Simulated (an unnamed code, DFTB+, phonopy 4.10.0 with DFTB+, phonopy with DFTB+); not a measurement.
# YSe (Fm-3m): a ladder of cost for phonons, part 2 of 2

Aim: how near do cheap force models come to DFT for the phonons of YSe (Fm-3m)?

unnamed code; DFT PBEsol, scalar-relativistic, plane waves, PAW (first level; the others are named where they enter).

So far, highest frequency (cm⁻¹): step 7 (force constants by phonopy, DFTB+ GFN1-xTB) 173.

## Step 11: Force constants by phonopy, DFTB+ GFN1-xTB (own cell)

phonons.py

```python
import numpy as np
import phonopy

ph = phonopy.load('phonopy_disp.yaml', produce_fc=False, is_nac=False)
f = np.load('forces.npy')
ph.forces = f - f.mean(axis=1, keepdims=True)
ph.produce_force_constants()
ph.symmetrize_force_constants()
ph.run_mesh([3, 3, 3], is_gamma_center=True)
m = ph.get_mesh_dict()
for q, w, x in zip(m['qpoints'], m['weights'], m['frequencies']):
    print('q', np.round(q, 4), 'weight', w, 'THz', np.round(x, 3))
ph.run_mesh([15, 15, 15], is_gamma_center=True)
ph.run_thermal_properties(temperatures=[100, 300], cutoff_frequency=0.05)
for t, F, S, C in zip(*ph.thermal_properties.thermal_properties):
    print(f'T {t:.0f} K  F {F:.3f} kJ/mol  S {S:.3f} J/K/mol  Cv {C:.3f} J/K/mol')
```

Command:

```sh
> python phonons.py
```

Numbers from this step:

* share of modes beyond 3i cm⁻¹ on the dense interpolated mesh: 0
* mean frequency: 99.9 cm⁻¹
* Debye temperature (second moment): 194 K
* logarithmic mean frequency: 94.4 cm⁻¹
* lowest frequency on the path: 0 cm⁻¹
* highest optical zone-centre mode (no LO-TO term): 138.4 cm⁻¹
* lowest optical zone-centre mode: 138.4 cm⁻¹
* lowest mode on the q mesh (acoustic ones at the zone centre apart): 54.02 cm⁻¹
* zero-point energy per atom: 18.57 meV
* heat capacity at 300 K: 24.43 J/(mol atoms K)
* vibrational entropy at 300 K: 44.99 J/(mol atoms K)

No LO-TO term; unit eigenvectors of the mass-weighted matrix. The modes at Γ (shares of kinetic energy by element, %):

| mode | frequency (cm⁻¹) | symmetry | Y % | Se % |
| --- | --- | --- | --- | --- |
| 1 | 0.0 | T1u | 53 | 47 |
| 2 | 0.0 | T1u | 53 | 47 |
| 3 | 0.0 | T1u | 53 | 47 |
| 4 | 138.4 | T1u | 47 | 53 |
| 5 | 138.4 | T1u | 47 | 53 |
| 6 | 138.4 | T1u | 47 | 53 |

Frequencies (cm⁻¹) at each irreducible wavevector; negative means imaginary. Frequencies by wavevector:

| q (fractions) | star | mode 1 | mode 2 | mode 3 | mode 4 | mode 5 | mode 6 |
| --- | --- | --- | --- | --- | --- | --- | --- |
| 0 0 0 | 1 | 0 | 0 | 0 | 138.4 | 138.4 | 138.4 |
| 0.3333 0 0 | 8 | 67.97 | 67.97 | 102.1 | 116.3 | 116.3 | 130.7 |
| 0.3333 0.3333 0 | 6 | 58.64 | 58.64 | 90.59 | 129.8 | 129.8 | 134 |
| -0.3333 0.3333 0 | 12 | 54.02 | 84.35 | 87.19 | 108 | 132 | 140.5 |

Phonopy, no LO-TO term. The phonon branches at the labelled points (cm⁻¹):

| point | branch 1 | branch 2 | branch 3 | branch 4 | branch 5 | branch 6 |
| --- | --- | --- | --- | --- | --- | --- |
| Γ | 0 | 0 | 0 | 138 | 138 | 138 |
| halfway | 48 | 48 | 104 | 118 | 132 | 132 |
| X | 61 | 68 | 68 | 128 | 128 | 152 |
| halfway | 59 | 71 | 71 | 124 | 129 | 150 |
| U | 56 | 78 | 79 | 116 | 132 | 145 |
| jump to K | 56 | 78 | 79 | 116 | 132 | 145 |
| halfway | 44 | 68 | 102 | 118 | 123 | 133 |
| Γ | 0 | 0 | 0 | 138 | 138 | 138 |
| halfway | 54 | 54 | 85 | 126 | 126 | 133 |
| L | 88 | 88 | 98 | 98 | 117 | 128 |
| halfway | 72 | 75 | 94 | 105 | 130 | 135 |
| W | 59 | 59 | 96 | 112 | 138 | 138 |
| halfway | 59 | 65 | 80 | 122 | 130 | 148 |
| X | 61 | 68 | 68 | 128 | 128 | 152 |

Phonopy on the run's constants, 17x17x17 mesh, Gaussian sigma 2.0 cm-1. Table of phonon density of states by wavenumber; read off at these points; values in 1/cm⁻¹/cell:

| wavenumber (cm⁻¹) | Se | Y |
| --- | --- | --- |
| -5.0 | 0 | 5.5e-6 |
| 0.0 | 6.0e-5 | 6.0e-5 |
| 5.0 | 4.5e-6 | 4.5e-6 |
| 10.0 | 1.3e-4 | 1.4e-4 |
| 15.0 | 4.7e-4 | 5.3e-4 |
| 20.0 | 5.3e-4 | 6.0e-4 |
| 25.0 | 0.00164 | 0.00188 |
| 30.0 | 0.00125 | 0.00145 |
| 35.0 | 0.00365 | 0.00429 |
| 40.0 | 0.00344 | 0.00415 |
| 45.0 | 0.00749 | 0.00926 |
| 50.0 | 0.0100 | 0.0133 |
| 55.0 | 0.0170 | 0.0253 |
| 60.0 | 0.0253 | 0.0414 |
| 63.2 | 0.0255 | 0.0432 |
| 64.3 | 0.0254 | 0.0436 |
| 65.0 | 0.0249 | 0.0433 |
| 70.0 | 0.0210 | 0.0394 |
| 75.0 | 0.0185 | 0.0373 |
| 80.0 | 0.0153 | 0.0369 |
| 85.0 | 0.0129 | 0.0395 |
| 90.0 | 0.0124 | 0.0323 |
| 95.0 | 0.0128 | 0.0301 |
| 100.0 | 0.0153 | 0.0184 |
| 105.0 | 0.0249 | 0.0220 |
| 110.0 | 0.0292 | 0.0121 |
| 115.0 | 0.0353 | 0.0157 |
| 120.0 | 0.0413 | 0.0210 |
| 125.0 | 0.0449 | 0.0263 |
| 130.0 | 0.0961 | 0.0545 |
| 131.9 | 0.115 | 0.0648 |
| 135.0 | 0.0781 | 0.0443 |
| 140.0 | 0.0255 | 0.0135 |
| 145.0 | 0.0125 | 0.00653 |
| 150.0 | 0.00517 | 0.00267 |
| 155.0 | 2.8e-4 | 1.5e-4 |
| 160.0 | 0 | 0 |

Harmonic thermodynamic functions per atom, summed over the density of states scaled to three modes an atom; melting is ignored. Thermodynamic functions:

| T (K) | F_vib (meV/atom) | S (J/mol-atom/K) | C_V (J/mol-atom/K) |
| --- | --- | --- | --- |
| 0 | 18.57 | 0 | 0 |
| 50 | 17.38 | 7.378 | 13.3 |
| 100 | 10.27 | 19.51 | 20.86 |
| 200 | -18.83 | 35.19 | 23.81 |
| 300 | -60.7 | 44.99 | 24.43 |
| 400 | -111.2 | 52.05 | 24.65 |
| 500 | -168.1 | 57.56 | 24.76 |
| 600 | -230.1 | 62.08 | 24.82 |
| 700 | -296.5 | 65.91 | 24.85 |
| 800 | -366.6 | 69.23 | 24.87 |
| 900 | -439.9 | 72.16 | 24.89 |
| 1000 | -516.1 | 74.78 | 24.9 |

The top of the spectrum, reached at another wavevector, goes from 214 cm⁻¹ in the first level to 152 cm⁻¹, in a cell 18.6 % larger, which alone would push it that way.

## Step 12: Side by side: unnamed-code PBEsol and DFTB+ GFN1-xTB (own cell)

Modes are paired by rank here, not by symmetry.

Worked out from the results:

```
root-mean-square difference             : 55.27 cm⁻¹
largest difference                      : 80.29 cm⁻¹
root-mean-square difference on the path : 51.7 cm⁻¹
largest difference on the path          : 82.1 cm⁻¹
```

The 12 of 21 modes that differ most. Frequencies side by side:

| q (reciprocal lattice) | mode | unnamed-code PBEsol (cm⁻¹) | DFTB+ GFN1-xTB (own cell) (cm⁻¹) |
| --- | --- | --- | --- |
| 0 0 0 | 4 | 213.7 | 138.4 |
| 0 0 0 | 5 | 213.7 | 138.4 |
| 0 0 0 | 6 | 213.7 | 138.4 |
| 0 0 0.3333 | 4 | 187.8 | 116.3 |
| 0 0 0.3333 | 5 | 188.9 | 116.3 |
| 0 0 0.3333 | 6 | 188.9 | 130.7 |
| 0 0.3333 0.3333 | 4 | 190 | 129.8 |
| 0 0.3333 0.3333 | 5 | 210.1 | 129.8 |
| 0 0.3333 0.3333 | 6 | 210.1 | 134 |
| 0 0.3333 -0.3333 | 4 | 188.2 | 108 |
| 0 0.3333 -0.3333 | 5 | 188.6 | 132 |
| 0 0.3333 -0.3333 | 6 | 206.6 | 140.5 |

Lines: unnamed-code PBEsol. The phonon branches at the labelled points (cm⁻¹):

| point | branch 1 | branch 2 | branch 3 | branch 4 | branch 5 | branch 6 |
| --- | --- | --- | --- | --- | --- | --- |
| Γ | 0 | 0 | 0 | 214 | 214 | 214 |
| halfway | 57 | 57 | 119 | 174 | 212 | 212 |
| X | 36 | 47 | 47 | 209 | 210 | 210 |
| halfway | 46 | 58 | 59 | 206 | 207 | 208 |
| U | 61 | 80 | 86 | 196 | 198 | 207 |
| K | 61 | 80 | 86 | 196 | 198 | 207 |
| halfway | 62 | 111 | 117 | 182 | 183 | 212 |
| Γ | 0 | 0 | 0 | 214 | 214 | 214 |
| halfway | 81 | 81 | 100 | 196 | 199 | 199 |
| L | 130 | 132 | 132 | 171 | 171 | 180 |
| halfway | 92 | 95 | 125 | 174 | 195 | 197 |
| W | 58 | 58 | 118 | 174 | 208 | 208 |
| halfway | 50 | 51 | 82 | 196 | 208 | 210 |
| X | 36 | 47 | 47 | 209 | 210 | 210 |

The same for DFTB+ GFN1-xTB (own cell):

| point | branch 1 | branch 2 | branch 3 | branch 4 | branch 5 | branch 6 |
| --- | --- | --- | --- | --- | --- | --- |
| Γ | 0 | 0 | 0 | 138 | 138 | 138 |
| X | 61 | 68 | 68 | 128 | 128 | 152 |
| U | 56 | 78 | 79 | 116 | 132 | 145 |
| K | 56 | 78 | 79 | 116 | 132 | 145 |
| Γ | 0 | 0 | 0 | 138 | 138 | 138 |
| L | 88 | 88 | 98 | 98 | 117 | 128 |
| W | 59 | 59 | 96 | 112 | 138 | 138 |
| X | 61 | 68 | 68 | 128 | 128 | 152 |

Differences on the mesh leave out the acoustic modes at Γ and count each listed wavevector once.

The largest difference on the solved modes is 80.3 cm⁻¹, 38 % of the first level's highest frequency, between 210 and 130 cm⁻¹ as paired by rank.

## Step 13: Displaced cells, DFTB+ GFN2-xTB

Extended tight binding keeps a minimal basis and fitted matrix elements, to save cost against DFT; its parameters were fitted to molecules.

This step: GFN2-xTB tight binding, periodic (DFTB+ 25.1).

forces.py

```python
import os
import numpy as np
from ase.io import read, write
from ase.units import Rydberg
from ase.calculators.dftb import Dftb
from glob import glob

def calculator(label):
    return Dftb(label=label, directory=label, kpts={'size': (4, 4, 4), 'gamma': True}, Hamiltonian_='xTB', Hamiltonian_Method='GFN2-xTB', Hamiltonian_SCCTolerance=1e-8, Hamiltonian_MaxSCCIterations=200, Hamiltonian_Filling='Fermi { Temperature [K] = 1160 }', Hamiltonian_Mixer='Broyden { MixingParameter = 0.1 }')

forces = []
for name in sorted(glob('POSCAR-*')):
    atoms = read(name, format='vasp')
    atoms.calc = calculator(name.replace('POSCAR', 'disp'))
    forces.append(atoms.get_forces())
    print(name, 'energy', round(atoms.get_potential_energy(), 6), 'eV  largest force', round(float(abs(forces[-1]).max()), 5), 'eV/A', flush=True)
np.save('forces.npy', np.array(forces))
```

POSCAR

```
Y  Se
 1.0000000000000000
    -2.8444485777673449   -0.0000000000000000    2.8444485777673449
     0.0000000000000000    2.8444485777673449    2.8444485777673449
    -2.8444485777673449    2.8444485777673449    0.0000000000000000
 Y   Se 
   1   1
Direct
  0.5000000000000000  0.5000000000000000  0.5000000000000000
 -0.0000000000000000  0.0000000000000000 -0.0000000000000000
```

displace.py

```python
import phonopy
from phonopy.interface.calculator import read_crystal_structure, write_supercells_with_displacements
cell, info = read_crystal_structure('POSCAR', interface_mode='vasp')
ph = phonopy.Phonopy(cell, supercell_matrix=[3, 3, 3], primitive_matrix='P')
ph.generate_displacements(distance=0.03)
write_supercells_with_displacements('vasp', ph.supercell, ph.supercells_with_displacements)
ph.save('phonopy_disp.yaml')
print(len(ph.supercells_with_displacements), 'displaced supercells of', len(ph.supercell), 'atoms')
```

Command:

```sh
> python displace.py
> OMP_NUM_THREADS=2 python forces.py
```

The largest force components lie between 0.096 and 0.12 eV/Å.

## Step 14: From forces to phonons, DFTB+ GFN2-xTB

phonons.py is that of step 11.

Command:

```sh
> python phonons.py
```

Numbers from this step:

```yaml
share_of_modes_beyond_3i_cm_minus1_on_the_dense_interpolated_mesh: 0.104
lowest_frequency_on_the_path: -59.21 cm⁻¹
highest_optical_zone_centre_mode_no_lo_to_term: 153.3 cm⁻¹
lowest_optical_zone_centre_mode: 153.3 cm⁻¹
lowest_mode_on_the_q_mesh_acoustic_ones_at_the_zone_centre_apart: -55.65 cm⁻¹
```

No LO-TO term; unit eigenvectors of the mass-weighted matrix. Modes at Γ, with each element's share of the kinetic energy:

| mode | frequency (cm⁻¹) | symmetry | Y % | Se % |
| --- | --- | --- | --- | --- |
| 1 | 0.0 | T1u | 53 | 47 |
| 2 | 0.0 | T1u | 53 | 47 |
| 3 | 0.0 | T1u | 53 | 47 |
| 4 | 153.3 | T1u | 47 | 53 |
| 5 | 153.3 | T1u | 47 | 53 |
| 6 | 153.3 | T1u | 47 | 53 |

Frequencies (cm⁻¹) at each irreducible wavevector; negative means imaginary. Frequencies by wavevector:

| q (fractions) | star | mode 1 | mode 2 | mode 3 | mode 4 | mode 5 | mode 6 |
| --- | --- | --- | --- | --- | --- | --- | --- |
| 0 0 0 | 1 | 0 | 0 | 0 | 153.3 | 153.3 | 153.3 |
| 0.3333 0 0 | 8 | 51.91 | 88.47 | 88.47 | 129.7 | 143.5 | 143.5 |
| 0.3333 0.3333 0 | 6 | -55.65 | -55.65 | 48.61 | 175.1 | 185.6 | 185.6 |
| -0.3333 0.3333 0 | 12 | 34.85 | 61.47 | 86.04 | 170.3 | 183 | 197.6 |

The thermal lines of the log leave the imaginary modes out and are not taken as results.

The top of the spectrum, reached at another wavevector, goes from 214 cm⁻¹ in the first level to 209 cm⁻¹ in the same cell, which was relaxed with PBEsol and not with GFN2-xTB. An imaginary mode of 56i cm⁻¹ appears.

## Step 15: The two compared: unnamed-code PBEsol and DFTB+ GFN2-xTB

Numbers from this step:

```yaml
root_mean_square_difference: 51.3 cm⁻¹
largest_difference: 115.2 cm⁻¹
root_mean_square_difference_on_the_path: 43.4 cm⁻¹
largest_difference_on_the_path: 118.6 cm⁻¹
```

The 12 of 21 modes that differ most. Frequencies side by side:

| q (reciprocal lattice) | mode | unnamed-code PBEsol (cm⁻¹) | DFTB+ GFN2-xTB (cm⁻¹) |
| --- | --- | --- | --- |
| 0 0 0 | 4 | 213.7 | 153.3 |
| 0 0 0 | 5 | 213.7 | 153.3 |
| 0 0 0 | 6 | 213.7 | 153.3 |
| 0 0 0.3333 | 1 | 104 | 51.91 |
| 0 0 0.3333 | 4 | 187.8 | 129.7 |
| 0 0 0.3333 | 5 | 188.9 | 143.5 |
| 0 0 0.3333 | 6 | 188.9 | 143.5 |
| 0 0.3333 0.3333 | 1 | 59.57 | -55.65 |
| 0 0.3333 0.3333 | 2 | 59.57 | -55.65 |
| 0 0.3333 0.3333 | 3 | 91.89 | 48.61 |
| 0 0.3333 -0.3333 | 1 | 69.19 | 34.85 |
| 0 0.3333 -0.3333 | 2 | 95.43 | 61.47 |

Lines: unnamed-code PBEsol. Phonon branches along the path, in cm⁻¹:

| point | branch 1 | branch 2 | branch 3 | branch 4 | branch 5 | branch 6 |
| --- | --- | --- | --- | --- | --- | --- |
| Γ | 0 | 0 | 0 | 214 | 214 | 214 |
| halfway | 57 | 57 | 119 | 174 | 212 | 212 |
| X | 36 | 47 | 47 | 209 | 210 | 210 |
| halfway | 46 | 58 | 59 | 206 | 207 | 208 |
| U | 61 | 80 | 86 | 196 | 198 | 207 |
| K | 61 | 80 | 86 | 196 | 198 | 207 |
| halfway | 62 | 111 | 117 | 182 | 183 | 212 |
| Γ | 0 | 0 | 0 | 214 | 214 | 214 |
| halfway | 81 | 81 | 100 | 196 | 199 | 199 |
| L | 130 | 132 | 132 | 171 | 171 | 180 |
| halfway | 92 | 95 | 125 | 174 | 195 | 197 |
| W | 58 | 58 | 118 | 174 | 208 | 208 |
| halfway | 50 | 51 | 82 | 196 | 208 | 210 |
| X | 36 | 47 | 47 | 209 | 210 | 210 |

The same for DFTB+ GFN2-xTB:

| point | branch 1 | branch 2 | branch 3 | branch 4 | branch 5 | branch 6 |
| --- | --- | --- | --- | --- | --- | --- |
| Γ | 0 | 0 | 0 | 153 | 153 | 153 |
| X | -38 | -38 | -11 | 201 | 201 | 209 |
| U | 37 | 38 | 78 | 183 | 190 | 203 |
| K | 37 | 38 | 78 | 183 | 190 | 203 |
| Γ | 0 | 0 | 0 | 153 | 153 | 153 |
| L | 53 | 123 | 123 | 128 | 128 | 141 |
| W | 43 | 43 | 106 | 164 | 202 | 202 |
| X | -38 | -38 | -11 | 201 | 201 | 209 |

Differences on the mesh leave out the acoustic modes at Γ and count each listed wavevector once.

The largest difference on the solved modes is 115.2 cm⁻¹, 54 % of the first level's highest frequency, between 60 and 56i cm⁻¹ as paired by rank.

## Step 16: All levels side by side

Results are set side by side.

No LO-TO term in any row. Ladder, by row:

| level | volume (Å³/atom) | highest (cm⁻¹) | mean of the real modes (cm⁻¹) | deepest imaginary point, path included (cm⁻¹; 0: none) | zero-point energy (eV/cell) | CPU time (s) |
| --- | --- | --- | --- | --- | --- | --- |
| unnamed-code PBEsol | 23.01 | 214 | 142.1 | 0 | 0.05285 | 173.9 |
| DFTB+ GFN1-xTB | 23.01 | 172.7 | 113 | -45.3 | – | – |
| DFTB+ GFN1-xTB (own cell) | 27.31 | 152.2 | 99.9 | 0 | 0.0371 | – |
| DFTB+ GFN2-xTB | 23.01 | 208.9 | 122.3 | -59.2 | – | – |

The highest mode spans 152.2 to 214.0 cm⁻¹ over the rows.

## Step 17: Outcome

```yaml
space_group_after_relaxation: Fm-3m
volume_per_atom: 23.0 Å³
highest_optical_zone_centre_mode_no_lo_to_term_first_level: 213.7 cm⁻¹
lowest_mode_on_the_q_mesh_acoustic_ones_at_the_zone_centre_apart_first_level: 59.6 cm⁻¹
zero_point_energy_per_atom_first_level: 26.4 meV
heat_capacity_at_300_k_first_level: 23.9 J/(mol atoms K)
highest_frequency_dft_pbesol: 214 cm⁻¹
highest_frequency_dftb_gfn1_xtb: 172.7 cm⁻¹
highest_frequency_dftb_gfn1_xtb_own_cell: 152.2 cm⁻¹
highest_frequency_dftb_gfn2_xtb: 208.9 cm⁻¹
```

In words: In the first level's cell, DFTB+ GFN2-xTB misses unnamed-code PBEsol by 24 %, and DFTB+ GFN1-xTB, the farthest, misses it by 24 % of its highest frequency (root mean square). Each in its own relaxed cell, DFTB+ GFN1-xTB misses unnamed-code PBEsol by 26 % of its highest frequency (root mean square). With unnamed-code PBEsol, YSe is stable on the wavevectors solved, and its spectrum reaches 214 cm⁻¹. Imaginary modes count as negative numbers here; near zero a small change of the force constants moves a frequency far, so these shares overstate differences in soft modes and another measure could rank the levels otherwise. Where modes are paired by rank, a crossing of modes can hide larger changes than these shares show. On stability, DFTB+ GFN1-xTB and DFTB+ GFN2-xTB disagree with the reference. Fitted and semiempirical models are trusted only near the systems that they were fitted to. These are harmonic frequencies at zero temperature: anharmonic shifts and linewidths and thermal expansion are left out. In a metal the frequencies hang on the k mesh and the smearing, most of all near Kohn anomalies.

[Host names and launcher messages were left out of these logs when they were recorded.]

[Logs are printed without paths, hosts, clocks, repeated set-up lines and the standing remarks that a program may print on its own settings, such as how far it seeks lower states.]

[Hosts, paths, dates, database ids (printed as entryN), source tags and the programs' standing remarks are cut or masked in the printed files.]
